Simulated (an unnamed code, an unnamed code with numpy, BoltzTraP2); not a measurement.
# BN: band edges, effective masses and transport, part 2 of 2

Aim: where do the bands of BN have their extrema, how heavy are electrons and holes, and what Seebeck coefficient follows?

unnamed code; DFT LDA, scalar-relativistic, plane waves, PAW.

So far, gap on the ground-state mesh (eV): step 2 (a first look on a coarse mesh) 3.63; step 3 (relaxing the structure) 3.40; step 4 (tight relaxation) 3.40; step 5 (bands over the whole zone) 3.40.

### Step 9. Boltzmann transport at constant relaxation time

Boltzmann transport with one relaxation time: doping only moves the chemical potential, and τ drops out of the Seebeck and Hall coefficients.

This step: DFT LDA, scalar-relativistic, plane waves, PAW (unnamed code with numpy post-processing).

Numbers from this step:

```
hole density-of-states mass at 300 K     : 1.37 m_e, all valleys
electron density-of-states mass at 300 K : 0.708 m_e, all valleys; rough where light
gap used                                 : 3.273 eV
```

Rigid bands, constant relaxation time; rows that the mesh does not resolve are left out. Transport, by row, the first 40 of 42 rows:

| T (K) | doping (cm^-3, + holes) | mu - E_VBM (eV) | S x (uV/K) | S y (uV/K) | S z (uV/K) | sigma/tau x (1/(Ω m s)) | sigma/tau y (1/(Ω m s)) | sigma/tau z (1/(Ω m s)) | kappa_e/tau x (W/(m K s)) | kappa_e/tau y (W/(m K s)) | kappa_e/tau z (W/(m K s)) | S² sigma/tau x (W/(m K² s)) | S² sigma/tau y (W/(m K² s)) | S² sigma/tau z (W/(m K² s)) | R_H, B along z (cm³/C) | Lorenz number (1e-8 V²/K²) | conductivity mass (m_e) | minority/majority carriers | mean S with tau ~ 1/DOS (uV/K) |
| --- | --- | --- | --- | --- | --- | --- | --- | --- | --- | --- | --- | --- | --- | --- | --- | --- | --- | --- | --- |
| 300 | -1.00e21 | 3.723 | -14.5 | -25.6 | -25.9 | 7.17e18 | 3.31e19 | 1.14e20 | 5.08e13 | 2.41e14 | 8.41e14 | 1.51e9 | 2.18e10 | 7.63e10 | -0.00638 | 2.45 | 0.548 | 1.20e-64 | -8 |
| 300 | -3.00e20 | 3.488 | -44.9 | -50.9 | -51.4 | 2.95e18 | 1.07e19 | 3.68e19 | 2.05e13 | 7.55e13 | 2.58e14 | 5.96e9 | 2.78e10 | 9.73e10 | -0.0209 | 2.34 | 0.502 | 3.40e-60 | -30.7 |
| 300 | 1.00e17 | 0.155 | 762.3 | 758.8 | 764.3 | 3.38e15 | 1.44e15 | 3.94e15 | 1.93e10 | 8.07e9 | 2.28e10 | 1.96e9 | 8.28e8 | 2.30e9 | 55 | 1.91 | 0.966 | 6.30e-51 | 713.7 |
| 300 | 1.00e18 | 0.0953 | 564 | 560.5 | 566 | 3.38e16 | 1.44e16 | 3.94e16 | 1.93e11 | 8.07e10 | 2.29e11 | 1.07e10 | 4.52e9 | 1.26e10 | 5.5 | 1.91 | 0.966 | 6.30e-53 | 515.5 |
| 300 | 3.00e18 | 0.0666 | 469.6 | 466.2 | 471.7 | 1.01e17 | 4.31e16 | 1.18e17 | 5.81e11 | 2.42e11 | 6.87e11 | 2.23e10 | 9.37e9 | 2.63e10 | 1.83 | 1.92 | 0.966 | 6.90e-54 | 421.3 |
| 300 | 1.00e19 | 0.0343 | 366.9 | 363.5 | 369 | 3.38e17 | 1.44e17 | 3.94e17 | 1.95e12 | 8.12e11 | 2.30e12 | 4.55e10 | 1.90e10 | 5.36e10 | 0.548 | 1.93 | 0.966 | 5.90e-55 | 319.2 |
| 300 | 3.00e19 | 0.0027 | 275.2 | 271.8 | 277.2 | 1.01e18 | 4.30e17 | 1.18e18 | 5.92e12 | 2.47e12 | 6.99e12 | 7.67e10 | 3.17e10 | 9.10e10 | 0.181 | 1.95 | 0.966 | 5.80e-56 | 229.2 |
| 300 | 1.00e20 | -0.0393 | 180.9 | 177.8 | 182.9 | 3.38e18 | 1.42e18 | 3.97e18 | 2.06e13 | 8.51e12 | 2.43e13 | 1.10e11 | 4.49e10 | 1.33e11 | 0.0526 | 2.03 | 0.965 | 3.40e-57 | 139.6 |
| 300 | 3.00e20 | -0.0964 | 109 | 106.5 | 110.4 | 1.01e19 | 4.18e18 | 1.20e19 | 6.61e13 | 2.70e13 | 7.88e13 | 1.20e11 | 4.74e10 | 1.47e11 | 0.0161 | 2.18 | 0.964 | 1.30e-58 | 75.1 |
| 300 | 1.00e21 | -0.2089 | 58.5 | 54.5 | 58.5 | 3.33e19 | 1.33e19 | 4.05e19 | 2.43e14 | 9.37e13 | 2.88e14 | 1.14e11 | 3.96e10 | 1.38e11 | 0.00366 | 2.39 | 0.97 | 4.90e-61 | 30.6 |
| 600 | -1.00e21 | 3.715 | -30.8 | -50.7 | -51.8 | 6.91e18 | 3.27e19 | 1.14e20 | 9.35e13 | 4.63e14 | 1.61e15 | 6.57e9 | 8.42e10 | 3.05e11 | -0.00642 | 2.36 | 0.552 | 8.70e-33 | -17.8 |
| 600 | -3.00e20 | 3.477 | -84.6 | -97.1 | -97.6 | 2.84e18 | 1.06e19 | 3.64e19 | 3.48e13 | 1.40e14 | 4.80e14 | 2.03e10 | 1.00e11 | 3.47e11 | -0.021 | 2.19 | 0.509 | 2.90e-30 | -61 |
| 600 | -1.00e20 | 3.354 | -152.5 | -164.6 | -165 | 1.06e18 | 3.63e18 | 1.24e19 | 1.19e13 | 4.42e13 | 1.52e14 | 2.45e10 | 9.83e10 | 3.38e11 | -0.0627 | 2.03 | 0.495 | 9.40e-29 | -120.5 |
| 600 | -3.00e19 | 3.265 | -244.1 | -256.6 | -256.6 | 3.32e17 | 1.10e18 | 3.75e18 | 3.53e12 | 1.27e13 | 4.39e13 | 1.98e10 | 7.22e10 | 2.47e11 | -0.209 | 1.94 | 0.49 | 1.70e-27 | -207.4 |
| 600 | -1.00e19 | 3.2 | -335 | -347.7 | -347.4 | 1.12e17 | 3.66e17 | 1.25e18 | 1.17e12 | 4.18e12 | 1.44e13 | 1.26e10 | 4.43e10 | 1.51e11 | -0.627 | 1.9 | 0.488 | 1.80e-26 | -296.5 |
| 600 | -3.00e18 | 3.135 | -437.4 | -450.1 | -449.8 | 3.38e16 | 1.10e17 | 3.76e17 | 3.50e11 | 1.25e12 | 4.31e12 | 6.48e9 | 2.23e10 | 7.62e10 | -2.09 | 1.89 | 0.487 | 2.10e-25 | -398.2 |
| 600 | -1.00e18 | 3.078 | -531.6 | -544.4 | -544.1 | 1.13e16 | 3.66e16 | 1.26e17 | 1.16e11 | 4.15e11 | 1.43e12 | 3.19e9 | 1.09e10 | 3.72e10 | -6.27 | 1.89 | 0.487 | 1.90e-24 | -492.3 |
| 600 | -1.00e17 | 2.958 | -729.9 | -742.7 | -742.3 | 1.13e15 | 3.66e15 | 1.26e16 | 1.16e10 | 4.15e10 | 1.43e11 | 6.03e8 | 2.02e9 | 6.92e9 | -62.7 | 1.89 | 0.487 | 2.00e-22 | -690.4 |
| 600 | 1.00e17 | 0.374 | 860.1 | 853.9 | 861.8 | 3.37e15 | 1.39e15 | 3.99e15 | 4.13e10 | 1.58e10 | 4.88e10 | 2.49e9 | 1.01e9 | 2.97e9 | 47 | 2.02 | 0.966 | 2.00e-22 | 803.9 |
| 600 | 1.00e18 | 0.2548 | 661.7 | 655.5 | 663.4 | 3.37e16 | 1.39e16 | 3.99e16 | 4.13e11 | 1.58e11 | 4.88e11 | 1.48e10 | 5.95e9 | 1.76e10 | 4.7 | 2.02 | 0.966 | 2.00e-24 | 605.6 |
| 600 | 3.00e18 | 0.1978 | 567.2 | 560.9 | 568.9 | 1.01e17 | 4.16e16 | 1.20e17 | 1.24e12 | 4.76e11 | 1.46e12 | 3.25e10 | 1.31e10 | 3.88e10 | 1.56 | 2.02 | 0.966 | 2.20e-25 | 511.1 |
| 600 | 1.00e19 | 0.1348 | 463.9 | 457.6 | 465.5 | 3.37e17 | 1.38e17 | 3.99e17 | 4.14e12 | 1.59e12 | 4.89e12 | 7.25e10 | 2.90e10 | 8.66e10 | 0.468 | 2.02 | 0.966 | 1.90e-26 | 407.9 |
| 600 | 3.00e19 | 0.0759 | 370.3 | 364 | 371.9 | 1.01e18 | 4.15e17 | 1.20e18 | 1.25e13 | 4.78e12 | 1.47e13 | 1.39e11 | 5.50e10 | 1.66e11 | 0.155 | 2.03 | 0.966 | 2.00e-27 | 314.8 |
| 600 | 1.00e20 | 0.0062 | 270.6 | 264.2 | 272 | 3.37e18 | 1.38e18 | 4.00e18 | 4.24e13 | 1.61e13 | 5.00e13 | 2.47e11 | 9.60e10 | 2.96e11 | 0.0453 | 2.07 | 0.966 | 1.60e-28 | 216.2 |
| 600 | 3.00e20 | -0.0708 | 186.6 | 179.7 | 187.5 | 1.01e19 | 4.07e18 | 1.21e19 | 1.32e14 | 4.97e13 | 1.56e14 | 3.52e11 | 1.31e11 | 4.24e11 | 0.014 | 2.15 | 0.967 | 1.20e-29 | 134.2 |
| 600 | 1.00e21 | -0.1946 | 114.4 | 104.8 | 113.7 | 3.36e19 | 1.30e19 | 4.04e19 | 4.78e14 | 1.72e14 | 5.65e14 | 4.40e11 | 1.43e11 | 5.22e11 | 0.0032 | 2.33 | 0.972 | 3.30e-31 | 62.7 |
| 900 | -1.00e21 | 3.701 | -59.2 | -75.3 | -77 | 6.67e18 | 3.21e19 | 1.12e20 | 1.68e14 | 6.58e14 | 2.31e15 | 2.34e10 | 1.82e11 | 6.62e11 | -0.0064 | 2.32 | 0.562 | 5.30e-22 | -29.1 |
| 900 | -3.00e20 | 3.457 | -117.9 | -136 | -136.9 | 2.68e18 | 1.04e19 | 3.58e19 | 4.67e13 | 1.97e14 | 6.84e14 | 3.72e10 | 1.93e11 | 6.72e11 | -0.0211 | 2.11 | 0.518 | 4.10e-20 | -89 |
| 900 | -1.00e20 | 3.317 | -196.1 | -213.2 | -213.9 | 9.81e17 | 3.56e18 | 1.22e19 | 1.56e13 | 6.35e13 | 2.20e14 | 3.77e10 | 1.62e11 | 5.58e11 | -0.0631 | 1.98 | 0.505 | 7.50e-19 | -161.8 |
| 900 | -3.00e19 | 3.203 | -293.1 | -310 | -310.6 | 3.06e17 | 1.08e18 | 3.68e18 | 4.66e12 | 1.87e13 | 6.46e13 | 2.62e10 | 1.03e11 | 3.55e11 | -0.21 | 1.93 | 0.501 | 1.10e-17 | -256 |
| 900 | -1.00e19 | 3.111 | -385.7 | -402.6 | -403.1 | 1.03e17 | 3.59e17 | 1.23e18 | 1.55e12 | 6.17e12 | 2.14e13 | 1.53e10 | 5.82e10 | 2.00e11 | -0.63 | 1.91 | 0.499 | 1.10e-16 | -347.6 |
| 900 | -3.00e18 | 3.016 | -488.7 | -505.6 | -506 | 3.10e16 | 1.08e17 | 3.70e17 | 4.64e11 | 1.85e12 | 6.40e12 | 7.41e9 | 2.76e10 | 9.47e10 | -2.1 | 1.9 | 0.499 | 1.20e-15 | -450.3 |
| 900 | -1.00e18 | 2.93 | -583.2 | -600.1 | -600.5 | 1.04e16 | 3.60e16 | 1.23e17 | 1.55e11 | 6.15e11 | 2.13e12 | 3.52e9 | 1.29e10 | 4.44e10 | -6.3 | 1.9 | 0.499 | 1.10e-14 | -544.7 |
| 900 | -1.00e17 | 2.751 | -781.5 | -798.4 | -798.8 | 1.04e15 | 3.60e15 | 1.23e16 | 1.55e10 | 6.15e10 | 2.13e11 | 6.33e8 | 2.29e9 | 7.86e9 | -63 | 1.9 | 0.499 | 1.10e-12 | -743 |
| 900 | 1.00e17 | 0.6164 | 924.8 | 913 | 924.9 | 3.37e15 | 1.33e15 | 4.01e15 | 6.59e10 | 2.31e10 | 7.69e10 | 2.88e9 | 1.11e9 | 3.43e9 | 38.6 | 2.12 | 0.971 | 1.10e-12 | 857 |
| 900 | 1.00e18 | 0.4378 | 726.4 | 714.6 | 726.5 | 3.37e16 | 1.33e16 | 4.01e16 | 6.59e11 | 2.32e11 | 7.69e11 | 1.78e10 | 6.78e9 | 2.12e10 | 3.86 | 2.12 | 0.971 | 1.10e-14 | 658.6 |
| 900 | 3.00e18 | 0.3524 | 631.8 | 620 | 631.9 | 1.01e17 | 3.98e16 | 1.20e17 | 1.98e12 | 6.95e11 | 2.31e12 | 4.03e10 | 1.53e10 | 4.80e10 | 1.29 | 2.12 | 0.971 | 1.20e-15 | 564 |
| 900 | 1.00e19 | 0.2585 | 528.3 | 516.5 | 528.4 | 3.37e17 | 1.33e17 | 4.01e17 | 6.59e12 | 2.32e12 | 7.70e12 | 9.40e10 | 3.54e10 | 1.12e11 | 0.385 | 2.12 | 0.971 | 1.10e-16 | 460.6 |
| 900 | 3.00e19 | 0.1717 | 434.3 | 422.5 | 434.4 | 1.01e18 | 3.98e17 | 1.20e18 | 1.98e13 | 6.96e12 | 2.31e13 | 1.91e11 | 7.10e10 | 2.27e11 | 0.127 | 2.13 | 0.972 | 1.20e-17 | 366.7 |
| 900 | 1.00e20 | 0.0727 | 333.1 | 321 | 332.9 | 3.37e18 | 1.32e18 | 4.01e18 | 6.65e13 | 2.33e13 | 7.77e13 | 3.73e11 | 1.36e11 | 4.45e11 | 0.0373 | 2.14 | 0.972 | 1.00e-18 | 265.7 |

Mean of the diagonal. Seebeck coefficient against p-type doping:

| p-type doping (cm^-3) | 300 K (μV/K) | 600 K (μV/K) | 900 K (μV/K) |
| --- | --- | --- | --- |
| 1.0e17 | 762 | 859 | 921 |
| 1.0e18 | 564 | 660 | 722 |
| 3.0e18 | 469 | 566 | 628 |
| 1.0e19 | 366 | 462 | 524 |
| 3.0e19 | 275 | 369 | 430 |
| 1.0e20 | 180 | 269 | 329 |
| 3.0e20 | 109 | 185 | 241 |
| 1.0e21 | 57.2 | 111 | 157 |

The density of states has structure finer than the step of the table below, so its rows give means over 0.25 eV, whole bins alone (the curve runs from -1.5 to 4.74 eV). Peaks (eV: height): -1.220: 0.76, 4.580: 0.74.

The density of states by energy, zero at the valence-band maximum; means over each step:

| energy (eV) | density of states (states/eV/cell) |
| --- | --- |
| -1.25 | 0.673 |
| -1.00 | 0.558 |
| -0.75 | 0.438 |
| -0.50 | 0.369 |
| -0.25 | 0.168 |
| 0.00 | 0.0298 |
| 0.25 | 0 |
| 0.50 | 0 |
| 0.75 | 0 |
| 1.00 | 0 |
| 1.25 | 0 |
| 1.50 | 0 |
| 1.75 | 0 |
| 2.00 | 0 |
| 2.25 | 0 |
| 2.50 | 0 |
| 2.75 | 0 |
| 3.00 | 0 |
| 3.25 | 0.00660 |
| 3.50 | 0.0391 |
| 3.75 | 0.0742 |
| 4.00 | 0.137 |
| 4.25 | 0.295 |
| 4.50 | 0.680 |

Settings: bands on 12×12×12 points, 1688 star functions (5 a point), sums on 77×77×77; no shift of the gap.

The thermal density-of-states mass of electrons, 0.71 mₑ, agrees with 0.72 mₑ from the curvature and the valley count.

### Step 10. BoltzTraP2

A public code on the same bands checks the own sums.

This step: DFT LDA, scalar-relativistic, plane waves, PAW; rigid bands, constant relaxation time (BoltzTraP2 26.3.1).

On the command line:

```bash
$ btp2 -vv -n 2 interpolate -m 5 -e -0.13 -E 0.13 boltztrap.boltztrap
$ btp2 -vv -n 2 integrate interpolation.bt2 300:801:250
```

Run time: 4 s. Hardware: 2 threads of Arm Neoverse V2, shared host; peak memory 0.35 GiB; 4.1 s of CPU time.

Resolved: 1.6 or more steps of the interpolation mesh to the thermal or Fermi wavevector, and some 400 points in the thermal shell; interpolated between the rows of .condtens and .halltens to the stated doping. Transport, by row:

| T (K) | doping (cm^-3, + holes) | mu - E_VBM (eV) | S x (uV/K) | S y (uV/K) | S z (uV/K) | sigma/tau x (1/(Ω m s)) | sigma/tau y (1/(Ω m s)) | sigma/tau z (1/(Ω m s)) | kappa_e/tau x (W/(m K s)) | kappa_e/tau y (W/(m K s)) | kappa_e/tau z (W/(m K s)) | R_H xyz, B along z (cm³/C) | resolved by the mesh |
| --- | --- | --- | --- | --- | --- | --- | --- | --- | --- | --- | --- | --- | --- |
| 300 | -1.00e21 | 3.725 | -18.9 | -29.4 | -45.9 | 7.49e18 | 3.23e19 | 1.15e20 | 4.72e13 | 2.49e14 | 8.22e14 | -0.00646 | no |
| 300 | -3.00e20 | 3.489 | -34.9 | -58.2 | -51.7 | 2.88e18 | 1.07e19 | 3.39e19 | 2.16e13 | 7.15e13 | 2.82e14 | -0.0211 | no |
| 300 | -1.00e20 | 3.375 | -83.5 | -97.9 | -103.6 | 1.09e18 | 3.57e18 | 1.24e19 | 7.75e12 | 2.38e13 | 7.96e13 | -0.0643 | no |
| 300 | -3.00e19 | 3.307 | -178.2 | -169 | -163.6 | 3.41e17 | 1.09e18 | 3.80e18 | 1.80e12 | 6.69e12 | 2.43e13 | -0.212 | no |
| 300 | -1.00e19 | 3.266 | -253.6 | -250.8 | -252.6 | 1.11e17 | 3.66e17 | 1.27e18 | 7.24e11 | 2.21e12 | 7.03e12 | -0.634 | no |
| 300 | -1.00e18 | 3.201 | -431.4 | -442.3 | -453.6 | 1.19e16 | 3.71e16 | 1.24e17 | 8.02e10 | 2.17e11 | 6.30e11 | -6.26 | no |
| 300 | 1.00e18 | 0.0962 | 570.2 | 551.2 | 566.6 | 3.17e16 | 1.52e16 | 3.98e16 | 1.85e11 | 8.37e10 | 2.12e11 | 5.23 | no |
| 300 | 1.00e19 | 0.0352 | 374.6 | 354.4 | 368.5 | 3.16e17 | 1.50e17 | 4.00e17 | 1.82e12 | 8.43e11 | 2.16e12 | 0.522 | no |
| 300 | 3.00e19 | 0.0035 | 284.5 | 263.5 | 274.7 | 9.55e17 | 4.46e17 | 1.21e18 | 5.33e12 | 2.56e12 | 6.69e12 | 0.173 | no |
| 300 | 1.00e20 | -0.0386 | 185.1 | 171.7 | 175.7 | 3.35e18 | 1.44e18 | 4.06e18 | 1.76e13 | 8.70e12 | 2.44e13 | 0.0512 | no |
| 300 | 3.00e20 | -0.0955 | 96.1 | 104.5 | 109.6 | 9.65e18 | 4.05e18 | 1.14e19 | 7.25e13 | 2.75e13 | 8.43e13 | 0.0171 | no |
| 300 | 1.00e21 | -0.2087 | 47.5 | 56.3 | 47.7 | 4.04e19 | 1.35e19 | 4.13e19 | 1.86e14 | 9.32e13 | 2.87e14 | 0.00316 | no |
| 550 | -1.00e21 | 3.718 | -30.3 | -47.5 | -54 | 6.97e18 | 3.28e19 | 1.14e20 | 8.58e13 | 4.33e14 | 1.46e15 | -0.00642 | no |
| 550 | -3.00e20 | 3.48 | -77.9 | -91.1 | -92.3 | 2.86e18 | 1.06e19 | 3.60e19 | 3.34e13 | 1.29e14 | 4.49e14 | -0.0212 | no |
| 550 | -1.00e20 | 3.358 | -143.7 | -154.7 | -154.8 | 1.06e18 | 3.57e18 | 1.24e19 | 1.12e13 | 4.09e13 | 1.40e14 | -0.0638 | no |
| 550 | -3.00e19 | 3.273 | -236.1 | -243.5 | -243.6 | 3.30e17 | 1.08e18 | 3.72e18 | 3.23e12 | 1.19e13 | 4.09e13 | -0.213 | no |
| 550 | -1.00e19 | 3.212 | -326.5 | -333 | -333.6 | 1.11e17 | 3.61e17 | 1.24e18 | 1.08e12 | 3.91e12 | 1.33e13 | -0.637 | no |
| 550 | -1.00e18 | 3.099 | -522.1 | -528.9 | -530.3 | 1.11e16 | 3.62e16 | 1.24e17 | 1.09e11 | 3.88e11 | 1.31e12 | -6.36 | no |
| 550 | 1.00e18 | 0.2271 | 651.7 | 639.2 | 648.6 | 3.28e16 | 1.41e16 | 4.00e16 | 3.62e11 | 1.50e11 | 4.44e11 | 4.79 | no |
| 550 | 1.00e19 | 0.1169 | 453.9 | 441.6 | 450.8 | 3.28e17 | 1.40e17 | 4.00e17 | 3.65e12 | 1.51e12 | 4.47e12 | 0.477 | no |
| 550 | 3.00e19 | 0.0626 | 360.3 | 348.6 | 357.3 | 9.87e17 | 4.19e17 | 1.20e18 | 1.10e13 | 4.55e12 | 1.35e13 | 0.158 | no |
| 550 | 1.00e20 | -0.0024 | 260.1 | 250.3 | 258.1 | 3.31e18 | 1.38e18 | 4.00e18 | 3.79e13 | 1.53e13 | 4.62e13 | 0.0467 | no |
| 550 | 3.00e20 | -0.076 | 177.7 | 169.5 | 176.8 | 9.94e18 | 4.05e18 | 1.20e19 | 1.21e14 | 4.67e13 | 1.43e14 | 0.0146 | no |
| 550 | 1.00e21 | -0.1976 | 99.3 | 97.8 | 103.2 | 3.44e19 | 1.31e19 | 4.04e19 | 4.31e14 | 1.58e14 | 5.24e14 | 0.00324 | no |
| 800 | -1.00e21 | 3.707 | -48.1 | -67.4 | -70.4 | 6.73e18 | 3.24e19 | 1.13e20 | 1.34e14 | 5.97e14 | 2.07e15 | -0.00641 | no |
| 800 | -3.00e20 | 3.466 | -106.8 | -124.8 | -125.1 | 2.74e18 | 1.04e19 | 3.59e19 | 4.22e13 | 1.78e14 | 6.17e14 | -0.0212 | no |
| 800 | -1.00e20 | 3.331 | -183 | -198.9 | -198.7 | 1.00e18 | 3.53e18 | 1.22e19 | 1.42e13 | 5.73e13 | 1.98e14 | -0.0638 | no |
| 800 | -3.00e19 | 3.225 | -279.5 | -293.6 | -293.6 | 3.12e17 | 1.07e18 | 3.68e18 | 4.21e12 | 1.68e13 | 5.81e13 | -0.213 | no |
| 800 | -1.00e19 | 3.142 | -371.9 | -385.4 | -385.6 | 1.05e17 | 3.56e17 | 1.23e18 | 1.40e12 | 5.57e12 | 1.92e13 | -0.638 | no |
| 800 | -1.00e18 | 2.98 | -569.1 | -582.4 | -582.7 | 1.05e16 | 3.57e16 | 1.23e17 | 1.39e11 | 5.55e11 | 1.90e12 | -6.38 | no |
| 800 | 1.00e18 | 0.3753 | 708.6 | 695.6 | 706.5 | 3.32e16 | 1.35e16 | 4.01e16 | 5.65e11 | 2.11e11 | 6.78e11 | 4.13 | no |
| 800 | 1.00e19 | 0.2157 | 510.7 | 497.7 | 508.6 | 3.32e17 | 1.35e17 | 4.01e17 | 5.69e12 | 2.12e12 | 6.82e12 | 0.412 | no |
| 800 | 3.00e19 | 0.1382 | 416.8 | 404 | 414.8 | 9.98e17 | 4.04e17 | 1.20e18 | 1.71e13 | 6.36e12 | 2.05e13 | 0.136 | no |
| 800 | 1.00e20 | 0.0491 | 315.7 | 303.3 | 313.9 | 3.33e18 | 1.34e18 | 4.01e18 | 5.78e13 | 2.13e13 | 6.91e13 | 0.04 | no |
| 800 | 3.00e20 | -0.0436 | 228.5 | 216.7 | 227.1 | 1.00e19 | 3.95e18 | 1.20e19 | 1.78e14 | 6.42e13 | 2.11e14 | 0.0124 | no |
| 800 | 1.00e21 | -0.1785 | 146.3 | 134.5 | 145.8 | 3.37e19 | 1.27e19 | 4.02e19 | 6.31e14 | 2.15e14 | 7.37e14 | 0.00284 | no |

### Step 11. Transport again, with the gap or the interpolation changed

Another number of star functions tests whether the interpolation has settled.

This step: DFT LDA, scalar-relativistic, plane waves, PAW (unnamed code with numpy post-processing).

This step gave:

```
hole density-of-states mass at 300 K     : 1.3 m_e, all valleys
electron density-of-states mass at 300 K : 0.71 m_e, all valleys; rough where light
```

Mean of the diagonal. Seebeck coefficient against p-type doping:

| p-type doping (cm^-3) | 600 K (μV/K) | 900 K (μV/K) |
| --- | --- | --- |
| 1.0e17 | 862 | 923 |
| 1.0e18 | 664 | 725 |
| 3.0e18 | 570 | 630 |
| 1.0e19 | 466 | 527 |
| 3.0e19 | 372 | 432 |
| 1.0e20 | 272 | 331 |
| 3.0e20 | - | 242 |
| 1.0e21 | 111 | 157 |

Settings: bands on 12×12×12 points, 368 star functions (1 a point), sums on 48×48×48; no shift of the gap.

For p-type 1e18 cm⁻³ at 900 K the Seebeck coefficient goes from 722 to 725 µV/K.

### Step 12. Results

```
gap                                                      : 3.273 eV, indirect
valence-band maximum                                     : k = (-0.5, -0.64, -0.14)
conduction-band minimum                                  : T
electron masses (mₑ)                                     : 0.211, 0.748, 2.32
hole masses (mₑ)                                         : 0.653, 0.766, 1.87
hole valleys                                             : 2
Seebeck coefficient at 300 K, p-type 1e19 cm⁻³ (x, y, z) : 367, 364, 369 µV/K
```

BN has an indirect gap of 3.27 eV at this level, from k = (-0.5, -0.64, -0.14) to T, with conductivity masses of 0.46 mₑ (from the curvature) for electrons and 0.89 mₑ for holes. The conduction valley is strongly anisotropic: its heaviest mass is 11 times its lightest. Between 1e17 and 1e18 cm⁻³ the Seebeck coefficient of holes falls by 198 µV/K, the (k/e) ln 10 = 198 µV/K a decade of a non-degenerate gas. The Lorenz number goes from 1.91 there (1.86 for one parabolic band at constant τ) to 2.39 at 1e21 cm⁻³, near the degenerate limit of 2.44, in 1e-8 V²/K². Semilocal functionals usually give gaps that are too small, and light masses that are too light along with them.

[Launcher and loader lines and one remark on files are left out of these logs.]

[Logs are printed without paths, hosts, clocks, repeated set-up lines and the standing remarks that a program may print on its own settings, such as how far it seeks lower states.]

[Hosts, paths, dates, database ids (printed as entryN), source tags and the programs' standing remarks are cut or masked in the printed files.]
